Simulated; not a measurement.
**O_Si (A centre) (−1) in a 64-atom cell of Si (Fd-3m)**

Aim: the structure, spin and electronic states of O_Si (A centre) in Si (Fd-3m) with charge −1. The model is a cell of 64 host atoms with 1 Si taken out and 1 O put in.

Method: plane-wave PAW DFT, PBE; relaxation and single points of a defect supercell at fixed charge in a uniform background.

**1. Set-up**

The cell holds 64 atoms: 63 Si and 1 O. Its edges and angles: a = 10.940 Å, b = 10.940 Å, c = 10.940 Å, α = 90.0°, β = 90.0°, γ = 90.0°. It derives from Si (space group Fd-3m). Nearest the centre at fractional (0.500, 0.500, 0.500): O57 at 0.00 Å, Si16 at 2.37 Å, Si38 at 2.37 Å, Si23 at 2.37 Å, Si61 at 2.37 Å, Si28 at 3.87 Å, Si19 at 3.87 Å, Si12 at 3.87 Å. The cell carries charge −1.

As a file:

```xyz
64
Lattice="10.9396 0.0000 0.0000 0.0000 10.9396 0.0000 0.0000 0.0000 10.9396" Properties=species:S:1:pos:R:3 pbc="T T T"
Si    0.0000    0.0000    0.0000
Si    0.0000    2.7349    2.7349
Si    2.7349    0.0000    2.7349
Si    2.7349    2.7349    0.0000
Si    1.3674    1.3674    1.3674
Si    1.3674    4.1023    4.1023
Si    4.1023    1.3674    4.1023
Si    4.1023    4.1023    1.3674
Si    0.0000    0.0000    5.4698
Si    0.0000    2.7349    8.2047
Si    2.7349    0.0000    8.2047
Si    2.7349    2.7349    5.4698
Si    1.3674    1.3674    6.8372
Si    1.3674    4.1023    9.5721
Si    4.1023    1.3674    9.5721
Si    4.1023    4.1023    6.8372
Si    0.0000    5.4698    0.0000
Si    0.0000    8.2047    2.7349
Si    2.7349    5.4698    2.7349
Si    2.7349    8.2047    0.0000
Si    1.3674    6.8372    1.3674
Si    1.3674    9.5721    4.1023
Si    4.1023    6.8372    4.1023
Si    4.1023    9.5721    1.3674
Si    0.0000    5.4698    5.4698
Si    0.0000    8.2047    8.2047
Si    2.7349    5.4698    8.2047
Si    2.7349    8.2047    5.4698
Si    1.3674    6.8372    6.8372
Si    1.3674    9.5721    9.5721
Si    4.1023    6.8372    9.5721
Si    4.1023    9.5721    6.8372
Si    5.4698    0.0000    0.0000
Si    5.4698    2.7349    2.7349
Si    8.2047    0.0000    2.7349
Si    8.2047    2.7349    0.0000
Si    6.8372    1.3674    1.3674
Si    6.8372    4.1023    4.1023
Si    9.5721    1.3674    4.1023
Si    9.5721    4.1023    1.3674
Si    5.4698    0.0000    5.4698
Si    5.4698    2.7349    8.2047
Si    8.2047    0.0000    8.2047
Si    8.2047    2.7349    5.4698
Si    6.8372    1.3674    6.8372
Si    6.8372    4.1023    9.5721
Si    9.5721    1.3674    9.5721
Si    9.5721    4.1023    6.8372
Si    5.4698    5.4698    0.0000
Si    5.4698    8.2047    2.7349
Si    8.2047    5.4698    2.7349
Si    8.2047    8.2047    0.0000
Si    6.8372    6.8372    1.3674
Si    6.8372    9.5721    4.1023
Si    9.5721    6.8372    4.1023
Si    9.5721    9.5721    1.3674
O     5.4698    5.4698    5.4698
Si    5.4698    8.2047    8.2047
Si    8.2047    5.4698    8.2047
Si    8.2047    8.2047    5.4698
Si    6.8372    6.8372    6.8372
Si    6.8372    9.5721    9.5721
Si    9.5721    6.8372    9.5721
Si    9.5721    9.5721    6.8372
```

The host's dielectric constants go in as inputs: 12.98 for the electrons alone, 12.98 with the ions, from a response run on this crystal (DFPT, PBE) at that run's own cell.

The cell's shortest repeat is 10.9 Å.

The run is spin-polarised, with the moment locked to 1 μB.

**2. Geometry, PBE**

Each atom starts 0.3 Å or so off its site in a random direction: a symmetric start keeps its symmetry, and would miss off-centre moves and Jahn–Teller distortions. Forces are taken at the zone centre alone. The cell holds 1 electron more than the neutral one, with a uniform background that keeps it neutral on the whole. The electron count is odd, so at least one spin is unpaired; this run locks the moment at 1 μB.

Contents of qm1_M1.relax_smeared/input.yaml:

```yaml
crystal:
  lattice:
    - [5.46978413, 0.0, 0.0]
    - [0.0, 5.46978413, 0.0]
    - [0.0, 0.0, 5.46978413]
  atoms:
    - { symbol: Si, position: [0.0, 0.0, 0.0] }
    - { symbol: Si, position: [0.0, 0.5, 0.5] }
    - { symbol: Si, position: [0.5, 0.0, 0.5] }
    - { symbol: Si, position: [0.5, 0.5, 0.0] }
    - { symbol: Si, position: [0.25, 0.25, 0.25] }
    - { symbol: Si, position: [0.25, 0.75, 0.75] }
    - { symbol: Si, position: [0.75, 0.25, 0.75] }
    - { symbol: Si, position: [0.75, 0.75, 0.25] }
  supercell: [2, 2, 2]
  defects: [{ substitution: { at: 56, symbol: O } }]
total_charge: -1
basis:
  ecutwfc: 420
  xc_grid: 2
hamiltonian:
  xc: pbe
kpoints:
  mp_grid: { grid: [1, 1, 1] }
magnetization:
  spin_polarized: true
  initial_magnetization: 1
  spin_locking: { lock_magnetization: hard }
scf:
  occupations: { method: fermi_dirac, width: 0.01 }
  max_iter: 80
output:
  forces: true
  charged_corrections: { epsilon: 12.98, static_epsilon: 12.98 }
relax:
  f_tol: 0.01
  max_steps: 80
  random_displacement: { amplitude: 0.3, seed: 3809 }
checkpoint:
  write: "../qm1_M1.relax_smeared.run"
  compress: false
  write_wavefunctions: true
  write_every: 100000
```

On the command line:

```sh
$ dft run input.yaml --threads 4 --pin off --max-ram 9420MiB --backend cpu --events-out ev --progress --plain --runs-dir out
```

Numbers of over 12 decimals in the logs are rounded to 6 here.

Log:

```text
[... repeated set-up lines and file paths are left out, and long positions are rounded to six places ...]
Engine: dft, aarch64-unknown-linux-gnu
Pseudopotentials: kind: paw
Pseudopotential: Si, paw, valence charge 4, recommended cutoff 420 eV (normal), Si.paw
Pseudopotential: O, paw, valence charge 6, recommended cutoff 420 eV (normal), O.paw
Functional definition: PBE
  parameter kappa = 0.804
  parameter beta = 0.066725
  exchange = pbe_x(kappa = kappa, mu = beta*pi^2/3)
  correlation = pbe_c(beta = beta)
Crystal: 64 atoms, lattice volume = 1309.184 Å³
Basis set: ecut = 420 eV, 25677 PW (Γ), exchange–correlation on 150×150×150 points (8 copies of the dense FFT grid, shifted against one another)
Bands: 194, of which v1, the nominal top of the filled ones, is band 130 counted from 1 (129 counted from 0)
Symmetry: 1 space group operations
k-points: 1
Non-local potential: Si, projectors of the file, l = 0: 2, l = 1: 2, l = 2: 2
Non-local potential: O, projectors of the file, l = 0: 2, l = 1: 2, l = 2: 1
PAW form: soft (Blöchl's): semilocal exchange-correlation on the pseudo side does not see the compensation charge
PAW one-centre angular grid: Si, 110 points (default); XC on 64 Gauss nodes
PAW one-centre angular grid: O, 110 points (default); XC on 64 Gauss nodes
Initial density: superposition of atomic densities (chi_scale 0.1, normalization cell, long waves kept (reshape's long-wave potential 0.65 eV rms))
Starting moments: Σ|m| = 1 μB on 64 of 64 sites
Initial wavefunctions: pseudopotential atomic-orbital guess
Functional: x = pbe(κ = 0.804, μ = 0.219515), c = pbe(β = 0.066725)
SCF iter   1: F=—  HF=-40602.095771 eV  |F-HF|=—  |Δ(HF+E_count)|=         —  Δρ=4.82e-2 (↑4.82e-2 ↓4.80e-2)  dr2=3.76e2  dr2_m=2.79e-3  M=1.000 μB ∫|m|=1.000 μB  β_m=0.30  ethr=3.10e-3  ⟨swp⟩=6.0  Hψ=1824  notcnv=0  defer=72
preconditioner: auto → Resta (q_TF=auto, 2.083 Å⁻¹)  ε∞=5.5  [insulator: Δε(μ)=0.030 eV  Ē_g=7.786 eV  σ=0.010 eV  W_gap=0.63  n_scr=202 (ndim 8)  ℏωp=16.5 eV  f_vac=0.000  D(μ)=55.54/eV (n_scr^D=460)  ε∞_Penn≈5.5]
spin=Collinear: Resta preconditioning applied to the charge; magnetization (m = ρ↑ − ρ↓) channel mixes plain (no charge-response kernel on spin).
SCF iter   2: F=—  HF=-40579.770982 eV  |F-HF|=—  |Δ(HF+E_count)|=    2.23e1  Δρ=2.94e-2 (↑2.92e-2 ↓2.94e-2)  dr2=4.67e1  dr2_m=3.65e-3  M=1.000 μB ∫|m|=1.011 μB  β_m=0.28  ethr=3.10e-3  ⟨swp⟩=8.0  Hψ=1635  notcnv=0  defer=103
SCF iter   3: F=—  HF=-40572.541721 eV  |F-HF|=—  |Δ(HF+E_count)|=    7.23e0  Δρ=1.62e-2 (↑1.61e-2 ↓1.62e-2)  dr2=1.40e1  dr2_m=2.51e-3  M=1.000 μB ∫|m|=1.009 μB  β_m=0.59  ethr=3.10e-3  ⟨swp⟩=5.0  Hψ=927  notcnv=0  defer=103
SCF iter   4: F=—  HF=-40571.225775 eV  |F-HF|=—  |Δ(HF+E_count)|=    1.32e0  Δρ=1.51e-2 (↑1.51e-2 ↓1.51e-2)  dr2=2.20e1  dr2_m=3.11e-3  M=1.000 μB ∫|m|=1.095 μB  β_m=0.63  ethr=3.10e-3  ⟨swp⟩=6.0  Hψ=889  notcnv=0  defer=105
SCF iter   5: F=—  HF=-40569.556020 eV  |F-HF|=—  |Δ(HF+E_count)|=    1.67e0  Δρ=3.76e-3 (↑3.69e-3 ↓3.76e-3)  dr2=1.71e0  dr2_m=6.34e-4  M=1.000 μB ∫|m|=1.147 μB  β_m=0.53  ethr=3.10e-3  ⟨swp⟩=5.5  Hψ=774  notcnv=0  defer=104
SCF iter   6: F=—  HF=-40569.357284 eV  |F-HF|=—  |Δ(HF+E_count)|=   1.99e-1  Δρ=1.16e-3 (↑1.16e-3 ↓1.11e-3)  dr2=1.36e-1  dr2_m=3.07e-4  M=1.000 μB ∫|m|=1.163 μB  β_m=0.71  ethr=6.62e-4  ⟨swp⟩=7.0  Hψ=977  notcnv=0  defer=104
SCF iter   7: F=—  HF=-40569.364495 eV  |F-HF|=—  |Δ(HF+E_count)|=   7.21e-3  Δρ=8.43e-4 (↑8.10e-4 ↓8.43e-4)  dr2=8.72e-2  dr2_m=1.21e-4  M=1.000 μB ∫|m|=1.173 μB  β_m=0.74  ethr=5.24e-5  ⟨swp⟩=5.0  Hψ=600  notcnv=0  defer=106
SCF iter   8: F=—  HF=-40569.361505 eV  |F-HF|=—  |Δ(HF+E_count)|=   2.99e-3  Δρ=3.64e-4 (↑3.64e-4 ↓3.62e-4)  dr2=1.68e-2  dr2_m=4.34e-5  M=1.000 μB ∫|m|=1.184 μB  β_m=0.73  ethr=3.37e-5  ⟨swp⟩=3.5  Hψ=516  notcnv=0  defer=103
SCF iter   9: F=—  HF=-40569.360969 eV  |F-HF|=—  |Δ(HF+E_count)|=   5.35e-4  Δρ=2.03e-4 (↑2.03e-4 ↓1.83e-4)  dr2=3.85e-3  dr2_m=1.50e-5  M=1.000 μB ∫|m|=1.186 μB  β_m=0.74  ethr=6.50e-6  ⟨swp⟩=5.0  Hψ=425  notcnv=0  defer=105
SCF iter  10: F=—  HF=-40569.360788 eV  |F-HF|=—  |Δ(HF+E_count)|=   1.81e-4  Δρ=6.12e-5 (↑6.12e-5 ↓4.60e-5)  dr2=3.19e-4  dr2_m=5.69e-6  M=1.000 μB ∫|m|=1.186 μB  β_m=0.82  ethr=1.49e-6  ⟨swp⟩=3.0  Hψ=557  notcnv=0  defer=103
SCF iter  11: F=—  HF=-40569.360122 eV  |F-HF|=—  |Δ(HF+E_count)|=   6.66e-4  Δρ=2.04e-5 (↑2.04e-5 ↓1.60e-5)  dr2=4.73e-5  dr2_m=1.19e-6  M=1.000 μB ∫|m|=1.186 μB  β_m=0.78  ethr=1.23e-7  ⟨swp⟩=3.0  Hψ=656  notcnv=0  defer=103
SCF iter  12: F=—  HF=-40569.360125 eV  |F-HF|=—  |Δ(HF+E_count)|=   3.19e-6  Δρ=1.17e-5 (↑1.17e-5 ↓1.14e-5)  dr2=1.46e-5  dr2_m=5.84e-7  M=1.000 μB ∫|m|=1.185 μB  β_m=0.78  ethr=1.82e-8  ⟨swp⟩=2.5  Hψ=548  notcnv=0  defer=103
SCF iter  13: F=—  HF=-40569.360127 eV  |F-HF|=—  |Δ(HF+E_count)|=   1.99e-6  Δρ=5.37e-6 (↑5.37e-6 ↓5.10e-6)  dr2=2.11e-6  dr2_m=1.72e-7  M=1.000 μB ∫|m|=1.185 μB  β_m=0.84  ethr=9.65e-10  ⟨swp⟩=4.5  Hψ=1156  notcnv=0
SCF iter  14: F=—  HF=-40569.360128 eV  |F-HF|=—  |Δ(HF+E_count)|=   1.05e-6  Δρ=2.44e-6 (↑2.44e-6 ↓2.22e-6)  dr2=9.67e-7  dr2_m=3.05e-8  M=1.000 μB ∫|m|=1.185 μB  β_m=0.77  ethr=8.13e-10  ⟨swp⟩=5.5  Hψ=1014  notcnv=0
SCF iter  15: F=—  HF=-40569.360128 eV  |F-HF|=—  |Δ(HF+E_count)|=   9.71e-8  Δρ=1.36e-6 (↑1.36e-6 ↓1.01e-6)  dr2=1.00e-7  dr2_m=1.15e-8  M=1.000 μB ∫|m|=1.185 μB  β_m=0.83  ethr=3.73e-10  ⟨swp⟩=4.5  Hψ=842  notcnv=0
SCF iter  16: F=-40569.360128 eV  HF=-40569.360128 eV  |F-HF|=5.50e-9  |Δ(HF+E_count)|=   7.08e-8  Δρ=6.10e-7 (↑5.23e-7 ↓6.10e-7)  dr2=2.10e-8  dr2_m=2.95e-9  M=1.000 μB ∫|m|=1.185 μB  ethr=3.87e-11  ⟨swp⟩=4.0  Hψ=743  notcnv=0
SCF 1 converged in 16 iterations: F = -40569.360128 eV  dr2 = 2.10e-8
  greatest PAW one-centre occupation: 0.883 electrons in one spin orbital (limit 2), on the O atom at site 56 (counted from 0), in its partial waves of l = 0
relax step   1: F+E_penalty+E_count = -40569.36012838 eV  Δ(F+E_penalty+E_count) = +0.000e0 eV  max|allowed force component| = 8.455e0 eV/Å  Δτ_max = 0.0000 Å  (16 SCF iters, dr2 threshold 2.50e-6 eV, accepted)
[... the SCF cycles and remarks between the steps are left out from here to the last step ...]
relax step   2: F+E_penalty+E_count = -40595.51749947 eV  Δ(F+E_penalty+E_count) = -2.616e1 eV  max|allowed force component| = 3.314e0 eV/Å  Δτ_max = 0.1947 Å  (8 SCF iters, dr2 threshold 1.00e-4 eV, accepted)
relax step   3: F+E_penalty+E_count = -40606.59191716 eV  Δ(F+E_penalty+E_count) = -1.107e1 eV  max|allowed force component| = 1.015e0 eV/Å  Δτ_max = 0.1978 Å  (9 SCF iters, dr2 threshold 1.00e-4 eV, accepted)
[...]
relax step  12: F+E_penalty+E_count = -40609.48388447 eV  Δ(F+E_penalty+E_count) = -3.204e-2 eV  max|allowed force component| = 6.191e-2 eV/Å  Δτ_max = 0.1441 Å  (9 SCF iters, dr2 threshold 3.37e-6 eV, accepted)
relax step  13: F+E_penalty+E_count = -40609.48727401 eV  Δ(F+E_penalty+E_count) = -3.390e-3 eV  max|allowed force component| = 2.646e-2 eV/Å  Δτ_max = 0.0163 Å  (8 SCF iters, dr2 threshold 3.26e-7 eV, accepted)
relax step  14: F+E_penalty+E_count = -40609.48752510 eV  Δ(F+E_penalty+E_count) = -2.511e-4 eV  max|allowed force component| = 1.578e-2 eV/Å  Δτ_max = 0.0145 Å  (7 SCF iters, accepted)
SCF iter   1: F=—  HF=-40609.488359 eV  |F-HF|=—  |Δ(HF+E_count)|=         —  Δρ=6.70e-5 (↑6.70e-5 ↓6.65e-5)  dr2=2.21e-4  dr2_m=9.53e-7  M=1.000 μB ∫|m|=1.272 μB  β_m=0.30  ethr=1.81e-6  ⟨swp⟩=4.0  Hψ=923  notcnv=0  defer=101
SCF iter   2: F=—  HF=-40609.488348 eV  |F-HF|=—  |Δ(HF+E_count)|=   1.07e-5  Δρ=4.60e-5 (↑4.60e-5 ↓4.57e-5)  dr2=8.52e-5  dr2_m=4.90e-7  M=1.000 μB ∫|m|=1.272 μB  β_m=0.56  ethr=8.53e-8  ⟨swp⟩=2.0  Hψ=452  notcnv=0  defer=101
SCF iter   3: F=—  HF=-40609.487656 eV  |F-HF|=—  |Δ(HF+E_count)|=   6.92e-4  Δρ=1.49e-5 (↑1.49e-5 ↓1.47e-5)  dr2=7.74e-6  dr2_m=5.78e-8  M=1.000 μB ∫|m|=1.272 μB  β_m=0.57  ethr=3.29e-8  ⟨swp⟩=2.0  Hψ=546  notcnv=0  defer=101
SCF iter   4: F=—  HF=-40609.487655 eV  |F-HF|=—  |Δ(HF+E_count)|=   3.07e-7  Δρ=4.17e-6 (↑4.17e-6 ↓4.00e-6)  dr2=8.39e-7  dr2_m=1.20e-8  M=1.000 μB ∫|m|=1.272 μB  β_m=0.61  ethr=2.99e-9  ⟨swp⟩=2.0  Hψ=546  notcnv=0  defer=101
iter 5 did not close the SCF: its close was put off for a magnetic moment that had not settled (scf_convergence_deferred on its scf_iter line)
SCF iter   5: F=-40609.487655 eV  HF=-40609.487655 eV  |F-HF|=1.27e-8  |Δ(HF+E_count)|=   5.95e-8  Δρ=1.29e-6 (↑1.29e-6 ↓1.21e-6)  dr2=7.57e-8  dr2_m=2.69e-9  M=1.000 μB ∫|m|=1.272 μB  β_m=0.67  ethr=3.86e-11  ⟨swp⟩=3.0  Hψ=1345  notcnv=0
iter 6 did not close the SCF: its close was put off for a magnetic moment that had not settled (scf_convergence_deferred on its scf_iter line)
SCF iter   6: F=-40609.487655 eV  HF=-40609.487655 eV  |F-HF|=6.48e-9  |Δ(HF+E_count)|=   3.04e-8  Δρ=5.13e-7 (↑5.13e-7 ↓3.93e-7)  dr2=9.62e-9  dr2_m=7.38e-10  M=1.000 μB ∫|m|=1.272 μB  β_m=0.84  ethr=2.92e-11  ⟨swp⟩=2.0  Hψ=1050  notcnv=0
SCF iter   7: F=-40609.487655 eV  HF=-40609.487655 eV  |F-HF|=3.71e-10  |Δ(HF+E_count)|=   9.57e-9  Δρ=1.33e-7 (↑1.33e-7 ↓1.22e-7)  dr2=1.07e-9  dr2_m=7.42e-11  M=1.000 μB ∫|m|=1.272 μB  ethr=3.71e-12  ⟨swp⟩=1.0  Hψ=944  notcnv=0
SCF 15 converged in 7 iterations: F = -40609.487655 eV  dr2 = 1.07e-9
relax step  15: F+E_penalty+E_count = -40609.48765533 eV  Δ(F+E_penalty+E_count) = -1.302e-4 eV  max|allowed force component| = 2.528e-3 eV/Å  Δτ_max = 0.0039 Å  (7 SCF iters, accepted)
NSCF: frozen V_eff on 1 k-points
the band table was solved once a step of the walk had ended and its energy, with any forces and stress, was formed, with the checks that follow a solve (2145 applications of the Hamiltonian). They found nothing against the state; [...]
SCF converged after 7 iterations
Stability checked in part: among states of this total moment the steps that led to this state did not find it unstable. No probe was made; neither looks for a lower state of another moment (fixed_total_moment; see scf.lower_state_search)
Magnetization: 1.0000 μB (130.0000 up, 129.0000 down)
Absolute magnetization: 1.2779 μB (∫|ρ↑−ρ↓|, with the PAW one-centre terms)
Spin contamination: 0.0114 ħ² per cell (⟨S²⟩ above its minimum at these occupations)
Per-site moments (μB) at R_I (Å): [(6.168589365831527e-5, 0.976733), (0.00123793, 0.975602), (0.00325062, 0.974270), [... 61 left out ...]
Free energy (F): -40609.487655 eV
Harris-Foulkes:  -40609.487655 eV  (|F-HF|=3.71e-10)
Internal energy: -40609.487634 eV  (E = F + TS)
E sigma→0 (E₀):  -40609.487645 eV
Entropy (-TS):   -0.000021 eV (-0.000 meV/atom)
Fermi energy:    6.576477 (↑ 6.578281, ↓ 6.302099) eV
--- Per-component energies (eV) ---
  E_band       = 224.892529
  E_kinetic    = 2725.487008
  E_local      = -2424.209741  (includes V_loc(G=0)·N_el)
  E_nonlocal   = 1675.930336
  E_hartree    = 739.934652
  E_xc         = -3549.844704
  E_vxc        = -3038.289574  (∫ρ·V_xc dr)
  E_paw        = -32465.314191  (= ΣΔE_a)
  E_vpaw       = -193.897730  (= ΣTr[D̂ρ^β])
  E_aug_tail   = 0.002846  (compensation charges beyond the density's cutoff)
  E_ewald      = -7311.473839
  E_smearing   = -0.000021  (= −TS)
  E_closure    = -0.000000  (closes the sum)
  E_deformation_potential = -12.185037  (in the stress; not in F)
  Σ components = -40609.487655   (vs F -40609.487655, Δ=0.00e0)
--- Forces (eV/Å), atoms counted from 1 ---
  atom   1  Si     0.00058917     0.00048179    -0.00057788
  atom   2  Si     0.00103325     0.00032301     0.00074719
  [... 9 atoms left out ...]
  atom  12  Si    -0.00103580    -0.00127700    -0.00049307
  [... 3 atoms left out ...]
  atom  16  Si     0.00037349     0.00089503    -0.00041591
  [... 2 atoms left out ...]
  atom  19  Si     0.00016451    -0.00133841     0.00038517
  [... 3 atoms left out ...]
  atom  23  Si    -0.00059813    -0.00207971    -0.00063482
  [... 4 atoms left out ...]
  atom  28  Si    -0.00094134     0.00069938    -0.00008970
  [... 9 atoms left out ...]
  atom  38  Si    -0.00228581     0.00110015     0.00252780
  [... 3 atoms left out ...]
  atom  42  Si     0.00061330    -0.00102917     0.00116486
  [... 1 atom left out ...]
  atom  44  Si     0.00071771    -0.00093750    -0.00088964
  [... 12 atoms left out ...]
  atom  57  O     -0.00087857     0.00075856    -0.00093910
  [... 3 atoms left out ...]
  atom  61  Si    -0.00177613    -0.00216158    -0.00221783
  [... 3 atoms left out ...]
  max |Σ_I F_I| component: 1.28e-5 eV/Å
--- Charged-cell corrections in eV (Makov–Payne, q = -1.000 e, ε = 12.980) ---
  F (periodic)     = -40609.487655  (uncorrected; the corrections below are reported, never added to it)
  E_corr1          = +0.143864  (monopole, q²α_M/2εL)
  F Makov-Payne    = -40609.343791  (F + E_corr1; no measured alignment; for a localised charge, not one spread in a band: unchecked)
  no potential alignment in this run, which stands beside a crystal: run the host's input off dft write-host-input, and read the two finished runs by dft place-levels (neither reads a slab, a wire or a sheet, whose cell leaves a vacuum)
--- Band table (eV) ---
  k-point 0 ↑: bands = ["-14.1067", "-5.8262", "-4.8697", "-4.8220", [... 186 left out ...] "10.6449", "10.6532", "10.6566", "10.6717"]
  k-point 0 ↓: bands = ["-14.1061", "-5.8150", "-4.8665", "-4.8090", [... 186 left out ...] "10.6572", "10.6647", "10.6656", "10.6786"]
--- Relaxed structure (15 steps of the walk, 14 accepted, 0 SCFs on fresh bases) ---
  F+E_penalty+E_count = -40609.48765533 eV   max|allowed force component| = 2.528e-3 eV/Å
  atoms:
    - { symbol: Si, position: [-0.001573, 0.002315, 0.000454] }
    - { symbol: Si, position: [-0.003001, 0.254273, 0.250233] }
    [... 9 atoms left out ...]
    - { symbol: Si, position: [0.249552, 0.251187, 0.497283] }
    [... 3 atoms left out ...]
    - { symbol: Si, position: [0.392483, 0.369276, 0.606422] }
    [... 2 atoms left out ...]
    - { symbol: Si, position: [0.249436, 0.503329, 0.251449] }
    [... 3 atoms left out ...]
    - { symbol: Si, position: [0.370964, 0.633612, 0.372977] }
    [... 4 atoms left out ...]
    - { symbol: Si, position: [0.248134, 0.754226, 0.498627] }
    [... 9 atoms left out ...]
    - { symbol: Si, position: [0.604466, 0.369232, 0.394436] }
    [... 3 atoms left out ...]
    - { symbol: Si, position: [0.501575, 0.251144, 0.749341] }
    [... 1 atom left out ...]
    - { symbol: Si, position: [0.747354, 0.251126, 0.503597] }
    [... 12 atoms left out ...]
    - { symbol: O, position: [0.498600, 0.412692, 0.500550] }
    [... 3 atoms left out ...]
    - { symbol: Si, position: [0.626167, 0.633787, 0.628175] }
    [... 3 atoms left out ...]
```

The job ended after 3.8 min (4 threads of Arm Neoverse V2, shared host; peak memory 1.7 GiB).

The steps of the relaxation:

```tsv
step	energy less that of the first step (eV)	largest force component (eV/Å)
1	0.0000	8.4553
2	-26.1574	3.3135
3	-37.2318	1.0146
4	-39.2745	0.5249
5	-39.5185	0.3992
6	-39.6944	0.3750
7	-39.6866	1.3154
8	-39.7781	0.4411
9	-39.8597	0.4716
10	-39.9774	0.6837
11	-40.0917	0.1992
12	-40.1238	0.0619
13	-40.1271	0.0265
14	-40.1274	0.0158
15	-40.1275	0.0025
```

Relaxation step 7 was tried and not accepted.

The atoms that moved most (Å, from the sites as typed, ahead of the random displacement, the mean shift of all atoms taken out):

```tsv
atom	dx	dy	dz	length
O57	0.002	-0.965	0.001	0.965
Si16	0.208	-0.073	-0.208	0.303
Si38	-0.208	-0.073	0.208	0.303
Si27	0.148	-0.023	-0.148	0.211
Si51	-0.148	-0.023	0.148	0.211
Si14	0.059	0.047	-0.060	0.096
Si40	-0.060	0.047	0.059	0.096
Si61	0.030	0.086	0.030	0.096
```

The largest force component ends at 0.0025 eV/Å, within the tolerance of 0.01 eV/Å. The energy fell by 40.13 eV, counted from the randomly displaced start.

Neighbours of O57 at the end:

```tsv
atom	distance (Å)
Si16	1.707
Si38	1.707
Si23	3.121
Si61	3.122
Si44	3.245
Si42	3.245
Si34	3.247
Si12	3.247
```

Among the atoms that came to bonding distance: Si16–O57 1.71 Å (from 2.37); Si38–O57 1.71 Å (from 2.37).

[end of part 1 of 2]

[Logs are printed without paths, hosts, clocks, repeated set-up lines and the standing remarks that a program may print on its own settings, such as how far it seeks lower states.]

[Hosts, paths, dates, database ids (printed as entryN), source tags and the programs' standing remarks are cut or masked in the printed files.]

[A defect's name tells the site on which it was built; relaxed atoms can leave that site.]

[For some hosts the program warned that the k-mesh of the response run may be too coarse for force constants and the static dielectric constant; such warnings are not shown here.]
